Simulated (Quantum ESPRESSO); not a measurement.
# CrSe2: magnetism against volume

How does volume change the magnetic state of CrSe2?

Calculated with Quantum ESPRESSO 7.5; PBE with U = 3.5 eV on Cr d (ortho-atomic projectors); plane waves with GBRV 1.5 PBE potentials, no spin-orbit coupling.

## 1. The starting structure

It takes space group P-3m1 (No. 164, trigonal). Conventional cell: a = 3.528 Å, b = 3.528 Å, c = 5.773 Å, α = 90.00°, β = 90.00°, γ = 120.00°. Cr has 6 Se at 2.49 Å nearest. Nearest to Se lie 3 Cr at 2.49 Å. Farther neighbours and most contacts between anions are not listed.

The cell comes from Materials Project 2023-11-01, a database of computed structures, and need not be the stable phase.

## 2. Volume 0.92, ferro +

All lengths scale alike; the factor is that of the volume. Atoms keep their fractional places. Seeded atoms are those given a starting moment.

File pw.in:

```
&CONTROL
  calculation = 'scf'
  prefix = 'pwscf'
  outdir = './tmp'
  pseudo_dir = './pseudo'
  disk_io = 'nowf'
  tprnfor = .true.
  tstress = .true.
/
&SYSTEM
  ibrav = 0
  celldm(1) = 8
  nat = 3
  ntyp = 2
  ecutwfc = 40
  ecutrho = 280
  nbnd = 22
  occupations = 'smearing'
  smearing = 'fd'
  degauss = 0.00367493
  nspin = 2
  starting_magnetization(1) = 0.2143
  starting_magnetization(2) = 0
/
&ELECTRONS
  conv_thr = 6d-09
  electron_maxstep = 150
  mixing_beta = 0.3
/
ATOMIC_SPECIES
Cr     51.9961 cr_pbe_v1.5.uspp.F.UPF
Se     78.9710 se_pbe_v1.uspp.F.UPF
CELL_PARAMETERS alat
   0.8105407101939    0.0000000000000    0.0000000000000
  -0.4052703550958    0.7019488458198    0.0000000000000
   0.0000000000000    0.0000000000000    1.3262998917316
ATOMIC_POSITIONS crystal
Cr      0.0000000000    0.0000000000    0.0000000000
Se      0.6666666700    0.3333333300    0.7528510100
Se      0.3333333300    0.6666666700    0.2471489900
K_POINTS automatic
8 8 4 0 0 0
HUBBARD {ortho-atomic}
U Cr-3d 3.5000
```

Started as:

```
$ OMP_NUM_THREADS=1 mpirun -n 2 pw.x -nk 2 -in pw.in > pw.out
```

What it wrote:

```text
Program PWSCF v.7.5 starts

     Message from routine setup:
     using ibrav=0 with symmetry is DISCOURAGED, use correct ibrav instead

     K-points division:     npool     =       2
     Subspace diagonalization in iterative solution of the eigenvalue problem:

     bravais-lattice index     =            0
     lattice parameter (alat)  =       8.0000  a.u.
     unit-cell volume          =     386.3599 (a.u.)^3
     number of atoms/cell      =            3
     number of atomic types    =            2
     number of electrons       =        26.00
     number of Kohn-Sham states=           22
     kinetic-energy cutoff     =      40.0000  Ry
     charge density cutoff     =     280.0000  Ry
     scf convergence threshold =      6.0E-09
     mixing beta               =       0.3000
     number of iterations used =            8  plain     mixing
     Exchange-correlation= SLA  PW   PBE  PBE
                           (   1   4   3   4   0   0   0)
     Hubbard projectors: ortho-atomic
     Hubbard parameters of DFT+U (Dudarev formulation) in eV:
     U(Cr-3d) =  3.5000

     Internal variables: lda_plus_u =T, lda_plus_u_kind = 0

     Internal variables: orbital_resolved =F, hub_pot_fix =F, apply_U = F

     celldm(1)=   8.000000  celldm(2)=   0.000000  celldm(3)=   0.000000
     celldm(4)=   0.000000  celldm(5)=   0.000000  celldm(6)=   0.000000

     crystal axes: (cart. coord. in units of alat)
               a(1) = (   0.810541   0.000000   0.000000 )
               a(2) = (  -0.405270   0.701949   0.000000 )
               a(3) = (   0.000000   0.000000   1.326300 )

     reciprocal axes: (cart. coord. in units 2 pi/alat)
               b(1) = (  1.233744  0.712303 -0.000000 )
               b(2) = (  0.000000  1.424605  0.000000 )
               b(3) = (  0.000000 -0.000000  0.753977 )

     PseudoPot. # 1 for Cr read from file:
     cr_pbe_v1.5.uspp.F.UPF
     Pseudo is Ultrasoft + core correction, Zval = 14.0

     PseudoPot. # 2 for Se read from file:
     se_pbe_v1.uspp.F.UPF
     Pseudo is Ultrasoft + core correction, Zval =  6.0

     atomic species   valence    mass     pseudopotential
     Cr               14.00    51.99610     Cr( 1.00)
     Se                6.00    78.97100     Se( 1.00)

     Starting magnetic structure
     atomic species   magnetization
     Cr              0.214
     Se              0.000

     12 Sym. Ops., with inversion, found

   Cartesian axes

     site n.     atom                  positions (alat units)
         1        Cr     tau(   1) = (   0.0000000   0.0000000   0.0000000  )
         2        Se     tau(   2) = (   0.4052704   0.2339829   0.9985062  )
         3        Se     tau(   3) = (  -0.0000000   0.4679659   0.3277937  )

     number of k points=    35  Fermi-Dirac smearing, width (Ry)=  0.0037
                       cart. coord. in units 2pi/alat
        k(    1) = (   0.0000000   0.0000000   0.0000000), wk =   0.0039062
        k(    2) = (   0.0000000   0.0000000   0.1884943), wk =   0.0078125
        k(    3) = (   0.0000000   0.0000000  -0.3769886), wk =   0.0039062
        k(    4) = (   0.0000000   0.1780757   0.0000000), wk =   0.0234375
        k(    5) = (   0.0000000   0.1780757   0.1884943), wk =   0.0234375
        [... 30 further k-points ...]

     Dense  grid:    30501 G-vectors     FFT dimensions: (  36,  36,  60)

     Smooth grid:    13153 G-vectors     FFT dimensions: (  27,  27,  45)

     Check: negative core charge=   -0.000002
     Generating pointlists ...
     new r_m :   0.2357 (alat units)  1.8855 (a.u.) for type    1
     new r_m :   0.2357 (alat units)  1.8855 (a.u.) for type    2

     Initial potential from superposition of free atoms

     starting charge      24.9998, renormalised to      26.0000

     negative rho (up, down):  1.002E-03 6.451E-04

     STARTING HUBBARD OCCUPATIONS:

     =================== HUBBARD OCCUPATIONS ===================
     ------------------------ ATOM    1 ------------------------
     Tr[ns(  1)] (up, down, total) =   3.40000  0.00000  3.40000
     Atomic magnetic moment for atom   1 =   3.40000
     [... lines left out ...]
     Number of occupied Hubbard levels =    3.4000

     Atomic wfc used for Hubbard projectors are orthogonalized

     Starting wfcs are   18 randomized atomic wfcs +    4 random wfcs

     Self-consistent Calculation

     iteration #  1     ecut=    40.00 Ry     beta= 0.30
     Davidson diagonalization with overlap
     ethr =  1.00E-02,  avg # of iterations =  5.3

     =================== HUBBARD OCCUPATIONS ===================
     ------------------------ ATOM    1 ------------------------
     Tr[ns(  1)] (up, down, total) =   3.25990  0.55172  3.81163
     Atomic magnetic moment for atom   1 =   2.70818
     [... lines left out ...]
     Number of occupied Hubbard levels =    3.8116

     negative rho (up, down):  7.794E-04 1.025E-03

     total energy              =    -262.41742656 Ry
     estimated scf accuracy    <       0.64709539 Ry

     total magnetization       =     2.09 Bohr mag/cell
     absolute magnetization    =     3.16 Bohr mag/cell

     iteration #  2     ecut=    40.00 Ry     beta= 0.30
     Davidson diagonalization with overlap
     ethr =  2.49E-03,  avg # of iterations =  1.9

     negative rho (up, down):  5.586E-04 1.112E-03

     total energy              =    -262.50845527 Ry
     estimated scf accuracy    <       0.79082091 Ry

     total magnetization       =     2.72 Bohr mag/cell
     absolute magnetization    =     3.65 Bohr mag/cell

     [... further iterations left out ...]

     iteration # 11     ecut=    40.00 Ry     beta= 0.30
     Davidson diagonalization with overlap
     ethr =  3.81E-10,  avg # of iterations =  1.9

     negative rho (up, down):  0.000E+00 3.613E-03

     total energy              =    -262.61237913 Ry
     estimated scf accuracy    <          9.1E-09 Ry

     total magnetization       =     2.56 Bohr mag/cell
     absolute magnetization    =     3.76 Bohr mag/cell

     iteration # 12     ecut=    40.00 Ry     beta= 0.30
     Davidson diagonalization with overlap
     ethr =  3.50E-11,  avg # of iterations =  4.4

     negative rho (up, down):  0.000E+00 3.613E-03

     Magnetic moment per site  (integrated on atomic sphere of radius R)
     atom   1 (R=0.236)  charge= 12.0543  magn=  2.8373
     atom   2 (R=0.236)  charge=  3.5381  magn= -0.2054
     atom   3 (R=0.236)  charge=  3.5381  magn= -0.2054

     End of self-consistent calculation

     =================== HUBBARD OCCUPATIONS ===================
     ------------------------ ATOM    1 ------------------------
     Tr[ns(  1)] (up, down, total) =   3.89232  0.67930  4.57161
     Atomic magnetic moment for atom   1 =   3.21302
     [... lines left out ...]
     Number of occupied Hubbard levels =    4.5716

     [... lines left out ...]
     the Fermi energy is     8.7516 ev

!    total energy              =    -262.61237934 Ry
     estimated scf accuracy    <          4.1E-09 Ry
     smearing contrib. (-TS)   =      -0.00054850 Ry
     internal energy E=F+TS    =    -262.61183083 Ry

     The total energy is F=E-TS. E is the sum of the following terms:
     one-electron contribution =    -136.75410061 Ry
     hartree contribution      =      79.05066802 Ry
     xc contribution           =     -82.18585273 Ry
     ewald contribution        =    -122.87642083 Ry
     Hubbard energy            =       0.15387532 Ry

     total magnetization       =     2.56 Bohr mag/cell
     absolute magnetization    =     3.76 Bohr mag/cell

     convergence has been achieved in  12 iterations

     negative rho (up, down):  0.000E+00 3.613E-03

     Forces acting on atoms (cartesian axes, Ry/au):

     atom    1 type  1   force =     0.00000000   -0.00000000    0.00000000
     atom    2 type  2   force =     0.00000000    0.00000000   -0.05360635
     atom    3 type  2   force =     0.00000000    0.00000000    0.05360635

     Total force =     0.075811     Total SCF correction =     0.000030

     Computing stress (Cartesian axis) and pressure

     negative rho (up, down):  0.000E+00 3.613E-03
          total   stress  (Ry/bohr**3)                   (kbar)     P=      137.95
   0.00098695  -0.00000000   0.00000000          145.19       -0.00        0.00
  -0.00000000   0.00098695   0.00000000           -0.00      145.19        0.00
   0.00000000   0.00000000   0.00083939            0.00        0.00      123.48

=------------------------------------------------------------------------------=
   JOB DONE.
=------------------------------------------------------------------------------=
```

It took 29 s on 2 MPI ranks of Intel Xeon Platinum 8375C at 2.90GHz (Ice Lake), shared host; peak memory 0.21 GiB.

Spin moment in the atom's sphere by atom:

```tsv
atom	spin moment in the atom's sphere (μB)
Cr1	2.84
Se2	-0.21
Se3	-0.21
```

This step gave:

| Item | Value |
| --- | --- |
| smearing term TS | 0.007463 eV |
| pressure | 13.79 GPa |
| magnetization | 2.561 μB |
| absolute magnetization | 3.759 μB |
| final state | ferromagnetic |

## 3. Volume 0.92, antiferro q=(0,1/2,1/2) +-

The wavevector q is in fractions of the reciprocal vectors of the crystal's primitive cell, as the cells of these inputs are built from it; moments change sign between cells as cos(2π q·R).

File pw.in:

```
&CONTROL
  calculation = 'scf'
  prefix = 'pwscf'
  outdir = './tmp'
  pseudo_dir = './pseudo'
  disk_io = 'nowf'
  tprnfor = .true.
  tstress = .true.
/
&SYSTEM
  ibrav = 0
  celldm(1) = 8
  nat = 6
  ntyp = 3
  ecutwfc = 40
  ecutrho = 280
  nbnd = 36
  occupations = 'smearing'
  smearing = 'fd'
  degauss = 0.00367493
  nspin = 2
  starting_magnetization(1) = 0.2143
  starting_magnetization(2) = -0.2143
  starting_magnetization(3) = 0
/
&ELECTRONS
  conv_thr = 1.2d-08
  electron_maxstep = 150
  mixing_beta = 0.3
/
ATOMIC_SPECIES
Cr1    51.9961 cr_pbe_v1.5.uspp.F.UPF
Cr2    51.9961 cr_pbe_v1.5.uspp.F.UPF
Se     78.9710 se_pbe_v1.uspp.F.UPF
CELL_PARAMETERS alat
   0.8105407101939    0.0000000000000    0.0000000000000
  -0.8105407101939    1.4038976916396    0.0000000000000
  -0.4052703550958    0.7019488458198    1.3262998917316
ATOMIC_POSITIONS crystal
Cr1     0.0000000000    0.0000000000    0.0000000000
Cr2     0.0000000000    0.5000000000    0.0000000000
Se      0.6666666700    0.7902411600    0.7528510100
Se      0.6666666700    0.2902411600    0.7528510100
Se      0.3333333300    0.2097588400    0.2471489900
Se      0.3333333300    0.7097588400    0.2471489900
K_POINTS automatic
8 4 4 0 0 0
HUBBARD {ortho-atomic}
U Cr1-3d 3.5000
U Cr2-3d 3.5000
```

What it wrote:

```text
     [... lines left out ...]
Program PWSCF v.7.5 starts
     [... lines left out ...]
     number of atoms/cell      =            6
     [... lines left out ...]
     number of electrons       =        52.00
     number of Kohn-Sham states=           36
     kinetic-energy cutoff     =      40.0000  Ry
     charge density cutoff     =     280.0000  Ry
     scf convergence threshold =      1.2E-08
     [... lines left out ...]
      4 Sym. Ops., with inversion, found
     [... lines left out ...]
     number of k points=    56  Fermi-Dirac smearing, width (Ry)=  0.0037
     [... lines left out ...]
     iteration # 15     ecut=    40.00 Ry     beta= 0.30
     [... lines left out ...]
     Magnetic moment per site  (integrated on atomic sphere of radius R)
     atom   1 (R=0.236)  charge= 12.0500  magn=  2.7630
     atom   2 (R=0.236)  charge= 12.0500  magn= -2.7630
     atom   3 (R=0.236)  charge=  3.5374  magn=  0.0265
     atom   4 (R=0.236)  charge=  3.5374  magn= -0.0265
     atom   5 (R=0.236)  charge=  3.5374  magn=  0.0265
     atom   6 (R=0.236)  charge=  3.5374  magn= -0.0265
     [... lines left out ...]
     Tr[ns(  1)] (up, down, total) =   3.85172  0.71811  4.56983
     [... lines left out ...]
     Tr[ns(  2)] (up, down, total) =   0.71811  3.85172  4.56982
     [... lines left out ...]
     the Fermi energy is     8.7628 ev
!    total energy              =    -525.21166230 Ry
     estimated scf accuracy    <          4.8E-09 Ry
     smearing contrib. (-TS)   =      -0.00169272 Ry
     [... lines left out ...]
     total magnetization       =     0.00 Bohr mag/cell
     absolute magnetization    =     6.73 Bohr mag/cell
     convergence has been achieved in  15 iterations
     [... lines left out ...]
     Total force =     0.118789     Total SCF correction =     0.000114
     [... lines left out ...]
          total   stress  (Ry/bohr**3)                   (kbar)     P=      136.36
     [... lines left out ...]
```

The job ended after 3.3 min (2 MPI ranks; peak memory 0.64 GiB).

Spin moment in the atom's sphere by atom:

```tsv
atom	spin moment in the atom's sphere (μB)
Cr1	2.76
Cr2	-2.76
Se3	0.03
Se4	-0.03
Se5	0.03
Se6	-0.03
```

Read from the output:

* smearing term TS: 0.02303 eV
* pressure: 13.64 GPa
* magnetization: 0 μB
* absolute magnetization: 6.725 μB
* final state: antiferromagnetic

## 4. Volume 0.92, no spin polarisation

File pw.in:

```
&CONTROL
  calculation = 'scf'
  prefix = 'pwscf'
  outdir = './tmp'
  pseudo_dir = './pseudo'
  disk_io = 'nowf'
  tprnfor = .true.
  tstress = .true.
/
&SYSTEM
  ibrav = 0
  celldm(1) = 8
  nat = 3
  ntyp = 2
  ecutwfc = 40
  ecutrho = 280
  nbnd = 20
  occupations = 'smearing'
  smearing = 'fd'
  degauss = 0.00367493
/
&ELECTRONS
  conv_thr = 6d-09
  electron_maxstep = 150
  mixing_beta = 0.3
/
ATOMIC_SPECIES
Cr     51.9961 cr_pbe_v1.5.uspp.F.UPF
Se     78.9710 se_pbe_v1.uspp.F.UPF
CELL_PARAMETERS alat
   0.8105407101939    0.0000000000000    0.0000000000000
  -0.4052703550958    0.7019488458198    0.0000000000000
   0.0000000000000    0.0000000000000    1.3262998917316
ATOMIC_POSITIONS crystal
Cr      0.0000000000    0.0000000000    0.0000000000
Se      0.6666666700    0.3333333300    0.7528510100
Se      0.3333333300    0.6666666700    0.2471489900
K_POINTS automatic
8 8 4 0 0 0
HUBBARD {ortho-atomic}
U Cr-3d 3.5000
```

What it wrote:

```text
     [... lines left out ...]
Program PWSCF v.7.5 starts
     [... lines left out ...]
     number of atoms/cell      =            3
     [... lines left out ...]
     number of electrons       =        26.00
     number of Kohn-Sham states=           20
     kinetic-energy cutoff     =      40.0000  Ry
     charge density cutoff     =     280.0000  Ry
     scf convergence threshold =      6.0E-09
     [... lines left out ...]
     12 Sym. Ops., with inversion, found
     [... lines left out ...]
     number of k points=    35  Fermi-Dirac smearing, width (Ry)=  0.0037
     [... lines left out ...]
     iteration # 16     ecut=    40.00 Ry     beta= 0.30
     [... lines left out ...]
     Tr[ns(  1)] =   4.70144
     [... lines left out ...]
     the Fermi energy is     9.3403 ev
!    total energy              =    -262.43693151 Ry
     estimated scf accuracy    <          7.9E-10 Ry
     smearing contrib. (-TS)   =      -0.00108016 Ry
     [... lines left out ...]
     convergence has been achieved in  16 iterations
     [... lines left out ...]
     Total force =     0.054841     Total SCF correction =     0.000023
     [... lines left out ...]
          total   stress  (Ry/bohr**3)                   (kbar)     P=       24.20
     [... lines left out ...]
```

Run time: 18 s. Hardware: 2 MPI ranks; peak memory 0.22 GiB; 37 s of CPU time.

This step gave:

| Item | Value |
| --- | --- |
| smearing term TS | 0.01470 eV |
| pressure | 2.42 GPa |
| final state | non-magnetic (no spin polarisation) |

## 5. Volume 1.08, ferro +

Edit pw.in of step 4 so:

```diff
@@ -16,3 +16,3 @@
   ecutrho = 280
-  nbnd = 20
+  nbnd = 22
   occupations = 'smearing'
@@ -20,2 +20,5 @@
   degauss = 0.00367493
+  nspin = 2
+  starting_magnetization(1) = 0.2143
+  starting_magnetization(2) = 0
 /
@@ -30,5 +33,5 @@
 CELL_PARAMETERS alat
-   0.8105407101939    0.0000000000000    0.0000000000000
-  -0.4052703550958    0.7019488458198    0.0000000000000
-   0.0000000000000    0.0000000000000    1.3262998917316
+   0.8550407412890    0.0000000000000    0.0000000000000
+  -0.4275203706433    0.7404870032174    0.0000000000000
+   0.0000000000000    0.0000000000000    1.3991159584406
 ATOMIC_POSITIONS crystal
```

What it wrote:

```text
     [... lines left out ...]
Program PWSCF v.7.5 starts
     [... lines left out ...]
     number of atoms/cell      =            3
     [... lines left out ...]
     number of electrons       =        26.00
     number of Kohn-Sham states=           22
     kinetic-energy cutoff     =      40.0000  Ry
     charge density cutoff     =     280.0000  Ry
     scf convergence threshold =      6.0E-09
     [... lines left out ...]
     12 Sym. Ops., with inversion, found
     [... lines left out ...]
     number of k points=    35  Fermi-Dirac smearing, width (Ry)=  0.0037
     [... lines left out ...]
     iteration # 13     ecut=    40.00 Ry     beta= 0.30
     [... lines left out ...]
     Magnetic moment per site  (integrated on atomic sphere of radius R)
     atom   1 (R=0.249)  charge= 12.1588  magn=  3.1357
     atom   2 (R=0.249)  charge=  3.8191  magn= -0.2931
     atom   3 (R=0.249)  charge=  3.8191  magn= -0.2931
     [... lines left out ...]
     Tr[ns(  1)] (up, down, total) =   3.96970  0.49443  4.46413
     [... lines left out ...]
     the Fermi energy is     6.4399 ev
!    total energy              =    -262.63877760 Ry
     estimated scf accuracy    <          5.9E-09 Ry
     smearing contrib. (-TS)   =      -0.00072739 Ry
     [... lines left out ...]
     total magnetization       =     2.61 Bohr mag/cell
     absolute magnetization    =     4.27 Bohr mag/cell
     convergence has been achieved in  13 iterations
     [... lines left out ...]
     Total force =     0.003156     Total SCF correction =     0.000173
     [... lines left out ...]
          total   stress  (Ry/bohr**3)                   (kbar)     P=       -3.60
     [... lines left out ...]
```

It took 31 s on 2 MPI ranks; peak memory 0.27 GiB; 62 s of CPU time.

Read from the output:

```yaml
smearing_term_ts: 0.009897 eV
pressure: -0.3596 GPa
magnetization: 2.605 μB
absolute_magnetization: 4.269 μB
final_state: ferromagnetic
largest_moment: 3.136 μB
```

## 6. Trends

The runs not shown differ from these in the moved quantity alone.

States, by row:

```tsv
volume	ferro +	antiferro q=(0,1/2,1/2) +-	no spin polarisation
0.92	ferromagnetic	antiferromagnetic	non-magnetic
0.96	ferromagnetic	antiferromagnetic	non-magnetic
1	ferromagnetic	antiferromagnetic	non-magnetic
1.04	ferromagnetic	antiferromagnetic	non-magnetic
1.08	ferromagnetic	antiferromagnetic	non-magnetic
```

Largest site moment against volume:

```tsv
volume (factor)	ferro + (μB)	antiferro q=(0,1/2,1/2) +- (μB)
0.9200	2.84	2.76
0.9600	2.92	2.85
1.0000	2.99	2.93
1.0400	3.06	3.00
1.0800	3.14	3.08
```

The energy less that of the parallel start by volume; values in meV a seeded atom:

```tsv
volume (factor)	antiferro q=(0,1/2,1/2) +-	no spin polarisation
0.9200	89.1	2387
0.9600	90.9	2559
1.0000	92.2	2721
1.0400	93.4	2876
1.0800	94.6	3023
```

Table of energy over the lowest by volume; values in meV an atom:

```tsv
volume (factor)	ferro +	antiferro q=(0,1/2,1/2) +-	no spin polarisation
0.9200	120	149	915
0.9600	60.7	91.0	914
1.0000	23.8	54.5	931
1.0400	4.70	35.8	963
1.0800	0	31.5	1008
```

## 7. What came out

```json
{"moment, parallel start": "2.84 to 3.14 μB", "states met from these starts": "antiferromagnetic and ferromagnetic"}
```

What this shows: The moment of the parallel start goes from 2.84 μB at 0.92 to 3.14 μB at 1.08. The net moment of the cell goes from 2.56 to 2.60 μB. The radius of the spheres follows the nearest distance, so part of the change of the site moments is the spheres'. The largest moment of the start antiferro q=(0,1/2,1/2) +- lies between 2.76 and 3.08 μB. The start antiferro q=(0,1/2,1/2) +- lies over the parallel one at every finished point, by 89.1 to 94.6 meV a seeded atom.

[Logs and program files are shortened in this print: banners, set-up blocks, solver, clock and traceback lines can be left out without a mark of their own.]

[Logs are printed without paths, hosts, clocks, repeated set-up lines and the standing remarks that a program may print on its own settings, such as how far it seeks lower states.]

[Hosts, paths, dates, database ids (printed as entryN), source tags and the programs' standing remarks are cut or masked in the printed files.]

[Where a cell is said to come from a database of computed structures, the database is the Materials Project.]
